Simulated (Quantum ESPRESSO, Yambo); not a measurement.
Planning a run of Yambo 5.3.0 on KCl (Sylvite). The input:

```
HF_and_locXC
gw0
dyson
ppa
em1d
rim_cut
RandQpts= 1000000
RandGvec= 1 RL
EXXRLvcs= 66 Ry
VXCRLvcs= 264 Ry
Chimod= "HARTREE"
% BndsRnXp
 1 | 99 |
%
NGsBlkXp= 9 Ry
% LongDrXp
 1 | 1 | 1 |
%
% GbndRnge
 1 | 99 |
%
DysSolver= "n"
ExtendOut
PPAPntXp= 27.21138 eV
% QPkrange
 1 | 8 | 3 | 12 |
%
```

```sh
OMP_NUM_THREADS=1 mpirun -n 4 yambo -F gw2.in -J gw2,gw1_W -C gw2 > gw2.log
```

The stored states that it reads are on a 4×4×4 mesh. The structure is cubic, space group Fm-3m (No. 225). Conventional cell: a = 6.293 Å, b = 6.293 Å, c = 6.293 Å, α = 90.00°, β = 90.00°, γ = 90.00°. Nearest to K lie 6 Cl at 3.15 Å. Nearest to Cl lie 6 K at 3.15 Å. Farther neighbours and most contacts between anions are not listed.

How long will it take on 4 MPI ranks of Arm Neoverse V1, shared host, and how much memory?

It took 4.6 min; on shared hardware allow 2.3 min to 9.3 min. Peak host memory was 1.6 GiB.

The screening grows as filled bands × empty bands × pairs of k points, times the square of the screening basis for the matrix.

[Paths, hosts, dates, memory and timing lines, banners, echoed tables and standing remarks are left out of the program output.]

[Logs are printed without paths, hosts, clocks, repeated set-up lines and the standing remarks that a program may print on its own settings, such as how far it seeks lower states.]

[Runs of the session that timed out or met a known fault of the program may be left out.]

[Hosts, paths, dates, database ids (printed as entryN), source tags and the programs' standing remarks are cut or masked in the printed files.]

[This study's Quantum ESPRESSO runs used version 7.5.]
